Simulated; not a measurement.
# LaS (Fm-3m): phonons up a ladder of methods

Aim: how much do the phonons of LaS (Fm-3m) hang on the functional and the potentials, and what does each cost?

Calculated with an electronic-structure code; DFT PBEsol, scalar-relativistic, plane waves, PAW, in the first sound run; inputs show where later runs differ.

This is a report of a sequence of runs, with most program output left out.

## Step 1: Starting point

The structure is cubic, space group Fm-3m (No. 225). Conventional cell: a = 5.854 Å, b = 5.854 Å, c = 5.854 Å, α = 90.00°, β = 90.00°, γ = 90.00°. La has 6 S at 2.93 Å nearest. Nearest to S lie 6 La at 2.93 Å. Farther neighbours and most contacts between anions are not listed.

Coordinates:

```cif
data_structure
_symmetry_space_group_name_H-M 'Fm-3m'
_symmetry_Int_Tables_number 225
_cell_length_a 5.8540
_cell_length_b 5.8540
_cell_length_c 5.8540
_cell_angle_alpha 90.000
_cell_angle_beta 90.000
_cell_angle_gamma 90.000
_cell_volume 200.61
loop_
_atom_site_label
_atom_site_type_symbol
_atom_site_symmetry_multiplicity
_atom_site_Wyckoff_symbol
_atom_site_fract_x
_atom_site_fract_y
_atom_site_fract_z
_atom_site_occupancy
La1 La 4 a 0.00000 0.00000 0.00000 1
S1 S 4 b 0.50000 0.00000 0.00000 1
```

## Step 2: Relaxation

Harmonic phonons are second derivatives at a point where the forces vanish, and they are wanted at zero stress, so atoms and cell are relaxed first.

Contents of input.yaml:

```yaml
crystal:
  lattice:
    - [0.0, 2.927, 2.927]
    - [2.927, 0.0, 2.927]
    - [2.927, 2.927, 0.0]
  atoms:
    - { symbol: La, position: [0.0, 0.0, 0.0] }
    - { symbol: S, position: [0.5, 0.5, 0.5] }
kpoints:
  mp_grid: { grid: [12, 12, 12] }
hamiltonian:
  xc: pbesol
scf:
  occupations: { method: gaussian, width: 0.1 }
output:
  forces: true
  stress: true
  eigenvalues: true
relax:
  adjacent_minimum: "off"
  f_tol: 0.005
  max_steps: 80
  cell: { stress_tol: 0.05 }
```

Launch:

```
dft run input.yaml --threads 4 --pin off --max-ram 16384MiB --backend cpu --events-out ev --progress --plain --runs-dir out
```

It took 3.9 s on 4 threads of Arm Neoverse V2, shared host; peak memory 0.39 GiB.

This run has no spin polarisation although its electron count is odd.

Relaxation path:

```
step  energy less that of the first step (eV)  largest force component (eV/Å)  pressure (GPa)  volume (Å³)
   1                                   0.0000                          0.0000           -2.13        50.15
   2                                   0.0068                          0.0000            3.19        47.32
   3                                  -0.0085                          0.0000           -0.13        48.98
   4                                  -0.0085                          0.0000            0.00        48.91
  5*                                  -0.0085                          0.0000            0.00        48.91
```

Relaxation steps marked * repeat the geometry before them on a plane-wave basis chosen anew for their cell, so energy and pressure can jump there. Relaxation step 2 was tried and not accepted.

Forces are held to the 48 operations that the run works with; a distortion that breaks them can't arise in this run.

```
conventional cell, symmetrised  before  after  change
                         a (Å)   5.854  5.805  -0.8 %
                         b (Å)   5.854  5.805  -0.8 %
                         c (Å)   5.854  5.805  -0.8 %
              volume (Å³/atom)   25.08  24.45  -2.5 %
```

The relaxed structure:

```cif
data_structure
_symmetry_space_group_name_H-M 'P 1'
_symmetry_Int_Tables_number 1
_cell_length_a 4.1049
_cell_length_b 4.1049
_cell_length_c 4.1049
_cell_angle_alpha 60.000
_cell_angle_beta 60.000
_cell_angle_gamma 60.000
_cell_volume 48.91
loop_
_atom_site_label
_atom_site_type_symbol
_atom_site_fract_x
_atom_site_fract_y
_atom_site_fract_z
_atom_site_occupancy
La1 La 0.00000 0.00000 0.00000 1
S2 S 0.50000 0.50000 0.50000 1
```

Numbers from this step:

```
pressure          : -0.003042 GPa
volume per atom   : 24.45 Å³
gap on the k-mesh : 0 eV
```

In this step the volume went from 25.08 to 24.45 Å³/atom.

## Step 3: Relaxing to small forces for the phonons

Phonons need a cell at rest on their own settings, so the relaxation is repeated with tight tolerances on forces and stress on the k mesh and occupations of the first response run.

input.yaml, the sections that differ from step 2:

```yaml
crystal:
  lattice:
    - [0.0, 2.9026115335, 2.9026115335]
    - [2.9026115335, 0.0, 2.9026115335]
    - [2.9026115335, 2.9026115335, 0.0]
  atoms:
    - { symbol: La, position: [0.0, 0.0, 0.0] }
    - { symbol: S, position: [0.5, 0.5, 0.5] }
scf:
  occupations: { method: methfessel_paxton, width: 0.2 }
relax:
  adjacent_minimum: "off"
  f_tol: 0.001
  max_steps: 60
  cell: { stress_tol: 0.01 }
# kpoints, hamiltonian, output: as in step 2
```

Wall time 2.9 s (4 threads); peak memory 0.39 GiB.

Little changed from the start: no atom moved by 0.005 Å and no cell edge by 0.1 %.

This step gave:

```yaml
pressure: -7.66e-7 GPa
```

The forces vanish by symmetry and the pressure is 0.000 GPa, within the tolerances set. The cell now holds 24.45 Å³/atom.

## Step 4: Phonons at this level, cutoff 420 eV, level PBEsol, PAW

Phonons at the base level, against which the other rungs are read.

input.yaml, the sections that differ from step 3:

```yaml
crystal:
  lattice:
    - [0.0, 2.9024535628, 2.9024535628]
    - [2.9024535628, 0.0, 2.9024535628]
    - [2.9024535628, 2.9024535628, 0.0]
  atoms:
    - { symbol: La, position: [0.0, 0.0, 0.0] }
    - { symbol: S, position: [0.5, 0.5, 0.5] }
output:
  eigenvalues: true
phonons:
  method: dfpt
# kpoints, hamiltonian, scf: as in step 3
# relax: removed
```

It took 8.5 s on 4 threads; peak memory 0.69 GiB; 30 s of CPU time.

Numbers from this step:

```yaml
sum_rule_residual_before_enforcement: 1.49e-4 eV/Å²
point_group: m-3m
highest_optical_mode_at_the_zone_centre_no_lo_to_term: 268.3 cm⁻¹
lowest_optical_zone_centre_mode: 268.3 cm⁻¹
```

Patterns of degenerate modes are one choice out of their space. Modes at Γ, with each element's share of the kinetic energy:

```
mode  frequency (cm⁻¹)  symmetry  La %  S %
   1               0.0  acoustic    81   19
   2               0.0  acoustic    81   19
   3               0.0  acoustic    81   19
   4             268.3       T1u    19   81
   5             268.3       T1u    19   81
   6             268.3       T1u    19   81
```

Displacements in mode 5 (268.3 cm⁻¹), the largest set to 1:
```
La1  0.00 -0.09 -0.23
S2   0.00  0.39  1.00
```

Acoustic zeros apart, the lowest mode solved is real, 268 cm⁻¹.

## Step 5: Relaxation at the next level, cutoff 420 eV, level LDA, PAW

LDA is the simplest rung. It overbinds, so a smaller cell is to be expected. The cell is relaxed at this level first, starting from the base cell; the level goes from PBEsol, PAW to LDA, PAW.

This step: DFT LDA, scalar-relativistic, plane waves, PAW.

input.yaml, the sections that differ from step 4:

```yaml
hamiltonian:
  xc: lda
output:
  forces: true
  stress: true
  eigenvalues: true
relax:
  adjacent_minimum: "off"
  f_tol: 0.001
  max_steps: 60
  cell: { stress_tol: 0.01 }
# crystal, kpoints, scf: as in step 4
# phonons: removed
```

It took 4 s on 4 threads; peak memory 0.38 GiB; 14 s of CPU time.

Step by step:

```
step  energy less that of the first step (eV)  largest force component (eV/Å)  pressure (GPa)  volume (Å³)
   1                                   0.0000                          0.0000           -1.78        48.90
   2                                   0.0065                          0.0000            2.91        46.61
   3                                  -0.0054                          0.0000           -0.09        48.00
   4                                  -0.0054                          0.0000            0.00        47.96
  5*                                  -0.0053                          0.0000            0.00        47.96
```

Relaxation steps marked * repeat the geometry before them on a plane-wave basis chosen anew for their cell, so energy and pressure can jump there. Relaxation step 2 was tried and not accepted.

Forces are held to the 48 operations that the run works with; a distortion that breaks them can't arise in this run.

```
conventional cell, symmetrised  before  after  change
                         a (Å)   5.805  5.767  -0.6 %
                         b (Å)   5.805  5.767  -0.6 %
                         c (Å)   5.805  5.767  -0.6 %
              volume (Å³/atom)   24.45  23.98  -1.9 %
```

Final coordinates:

```cif
data_structure
_symmetry_space_group_name_H-M 'P 1'
_symmetry_Int_Tables_number 1
_cell_length_a 4.0781
_cell_length_b 4.0781
_cell_length_c 4.0781
_cell_angle_alpha 60.000
_cell_angle_beta 60.000
_cell_angle_gamma 60.000
_cell_volume 47.96
loop_
_atom_site_label
_atom_site_type_symbol
_atom_site_fract_x
_atom_site_fract_y
_atom_site_fract_z
_atom_site_occupancy
La1 La 0.00000 0.00000 0.00000 1
S2 S 0.50000 0.50000 0.50000 1
```

Numbers from this step:

```yaml
pressure: 0.001934 GPa
volume_per_atom: 23.98 Å³
```

The volume is 23.98 Å³/atom, -1.9 % against the base level.

## Step 6: Phonons at this level, cutoff 420 eV, level LDA, PAW

Phonons at this level's own cell.

input.yaml, the sections that differ from step 5:

```yaml
crystal:
  lattice:
    - [0.0, 2.8836373525, 2.8836373525]
    - [2.8836373525, 0.0, 2.8836373525]
    - [2.8836373525, 2.8836373525, 0.0]
  atoms:
    - { symbol: La, position: [0.0, 0.0, 0.0] }
    - { symbol: S, position: [0.5, 0.5, 0.5] }
output:
  eigenvalues: true
phonons:
  method: dfpt
# kpoints, hamiltonian, scf: as in step 5
# relax: removed
```

Wall time 7.8 s (4 threads); peak memory 0.65 GiB.

Patterns of degenerate modes are one choice out of their space. Modes at Γ, with each element's share of the kinetic energy:

```
mode  frequency (cm⁻¹)  symmetry  La %  S %
   1               0.0  acoustic    81   19
   2               0.0  acoustic    81   19
   3               0.0  acoustic    81   19
   4             275.6       T1u    19   81
   5             275.6       T1u    19   81
   6             275.6       T1u    19   81
```

The highest optical mode at the zone centre (no LO-TO term) is 275.6 cm⁻¹, +7.3 cm⁻¹ against the base run, at a volume -1.9 % from the base.

## Step 7: Relaxation at the next level, cutoff 500 eV, level r2SCAN, PAW

The meta-GGA r2SCAN uses the kinetic energy density and often gives cells nearer experiment than a GGA. The cell is relaxed at this level first, starting from the base cell; the level goes from PBEsol, PAW to r2SCAN, PAW, with a cutoff of 500 eV.

This step: DFT r2SCAN, scalar-relativistic, plane waves, PAW.

Contents of input.yaml:

```yaml
crystal:
  lattice:
    - [0.0, 2.9024535628, 2.9024535628]
    - [2.9024535628, 0.0, 2.9024535628]
    - [2.9024535628, 2.9024535628, 0.0]
  atoms:
    - { symbol: La, position: [0.0, 0.0, 0.0] }
    - { symbol: S, position: [0.5, 0.5, 0.5] }
kpoints:
  mp_grid: { grid: [12, 12, 12] }
hamiltonian:
  xc: r2scan
scf:
  occupations: { method: methfessel_paxton, width: 0.2 }
output:
  forces: true
  stress: true
  eigenvalues: true
relax:
  adjacent_minimum: "off"
  f_tol: 0.001
  max_steps: 60
  cell: { stress_tol: 0.01 }
```

Wall time 11 s (4 threads); peak memory 0.56 GiB; 41 s of CPU time.

The steps of the relaxation:

```
step  energy less that of the first step (eV)  largest force component (eV/Å)  pressure (GPa)  volume (Å³)
   1                                   0.0000                          0.0000            3.95        48.90
   2                                   0.0240                          0.0000           -4.51        54.28
   3                                  -0.0246                          0.0000           -0.39        51.27
   4                                  -0.0249                          0.0000           -0.01        51.05
   5                                  -0.0249                          0.0000            0.00        51.04
  6*                                  -0.0254                          0.0000            0.00        51.04
```

Relaxation steps marked * repeat the geometry before them on a plane-wave basis chosen anew for their cell, so energy and pressure can jump there. Relaxation step 2 was tried and not accepted.

The run keeps the 48 symmetry operations that it works with, so distortions that break them were not tested.

```
conventional cell, symmetrised  before  after  change
                         a (Å)   5.805  5.888  +1.4 %
                         b (Å)   5.805  5.888  +1.4 %
                         c (Å)   5.805  5.888  +1.4 %
              volume (Å³/atom)   24.45  25.52  +4.4 %
```

The relaxed structure:

```xyz
2
Lattice="0.0000 2.9441 2.9441 2.9441 0.0000 2.9441 2.9441 2.9441 0.0000" Properties=species:S:1:pos:R:3 pbc="T T T"
La    0.0000    0.0000    0.0000
S     2.9441    2.9441    2.9441
```

Numbers from this step:

```
pressure        : 1.86e-4 GPa
volume per atom : 25.52 Å³
```

The volume is 25.52 Å³/atom, +4.4 % against the base level.

The cell grew by 4.4 % in volume.

## Step 8: Phonons at this level, cutoff 500 eV, level r2SCAN, PAW

input.yaml, the sections that differ from step 7:

```yaml
crystal:
  lattice:
    - [0.0, 2.9441085076, 2.9441085076]
    - [2.9441085076, 0.0, 2.9441085076]
    - [2.9441085076, 2.9441085076, 0.0]
  atoms:
    - { symbol: La, position: [0.0, 0.0, 0.0] }
    - { symbol: S, position: [0.5, 0.5, 0.5] }
output:
  eigenvalues: true
phonons:
  method: dfpt
# kpoints, hamiltonian, scf: as in step 7
# relax: removed
```

It took 26 s on 4 threads; peak memory 1.6 GiB; 1.7 min of CPU time.

Patterns of degenerate modes are one choice out of their space. The modes at Γ (shares of kinetic energy by element, %):

```
mode  frequency (cm⁻¹)  symmetry  La %  S %
   1               0.0  acoustic    81   19
   2               0.0  acoustic    81   19
   3               0.0  acoustic    81   19
   4             258.4       T1u    19   81
   5             258.4       T1u    19   81
   6             258.4       T1u    19   81
```

The highest optical mode at the zone centre (no LO-TO term) is 258.4 cm⁻¹, -9.9 cm⁻¹ against the base run, at a volume +4.4 % from the base.

## Step 9: The series together

Times are for 4 threads of Arm Neoverse V2, shared host. The series side by side:

```
no.        level  highest optical mode at the zone centre (no LO-TO term) (cm⁻¹)  volume per atom (Å³)   time  memory (GiB)
  1  PBEsol, PAW                                                           268.3                 24.45  8.5 s          0.69
  2     LDA, PAW                                                           275.6                 23.98  7.8 s          0.65
  3  r2SCAN, PAW                                                           258.4                 25.52   26 s           1.6
```

## Step 10: The ladder

All rungs together, with their cost.

Cost is the CPU time of the rung's last relaxation and its phonon run. Ladder, by row:

```
      level  volume (Å³/atom)  gap on mesh (eV)  highest optical mode at Γ (cm⁻¹)  lowest solved mode, acoustic zeros apart (cm⁻¹)  highest frequency (cm⁻¹)  zero-point energy (eV/cell)  mean ε∞  core-minutes
PBEsol, PAW             24.45                 0                             268.3                                            268.3                         –                            –        –           0.7
   LDA, PAW             23.98                 0                             275.6                                            275.6                         –                            –        –           0.7
r2SCAN, PAW             25.52                 0                             258.4                                            258.4                         –                            –        –           2.4
```

## Step 11: Outcome

| Property | Result |
| --- | --- |
| highest optical mode at the zone centre (no LO-TO term), PBEsol, PAW | 268 cm⁻¹ |
| highest optical mode at the zone centre (no LO-TO term), LDA, PAW | 276 cm⁻¹ |
| highest optical mode at the zone centre (no LO-TO term), r2SCAN, PAW | 258 cm⁻¹ |

What this shows: No cheaper rung comes within 2 % of the dearest one (r2SCAN, PAW, 258 cm⁻¹) in this frequency. Cost alone does not say which rung is right; that takes a measurement or a higher method. Across the rungs the highest optical mode at the zone centre (no LO-TO term) spans 258 cm⁻¹ (r2SCAN, PAW) to 276 cm⁻¹ (LDA, PAW), a spread of 6.4 % of the base value, while the cell spans 23.98 (LDA, PAW) to 25.52 Å³/atom (r2SCAN, PAW). Rung by rung, a larger cell goes with a softer mode, which suggests that volume drives much of the spread. The phonon runs cost from 28 s (LDA, PAW) to 1.7 min (r2SCAN, PAW) of CPU time. With no gap, or one that is small against the smearing, the frequencies hang on the k mesh and the smearing, most of all near Kohn anomalies. The phonon runs are without spin polarisation, although the cell has an odd electron count. Spin-orbit coupling is left out, which can matter for the heavy elements here. These are harmonic frequencies at zero temperature: anharmonic shifts, linewidths and thermal expansion are left out.

[Logs are printed without paths, hosts, clocks, repeated set-up lines and the standing remarks that a program may print on its own settings, such as how far it seeks lower states.]

[Hosts, paths, dates, database ids (printed as entryN), source tags and the programs' standing remarks are cut or masked in the printed files.]
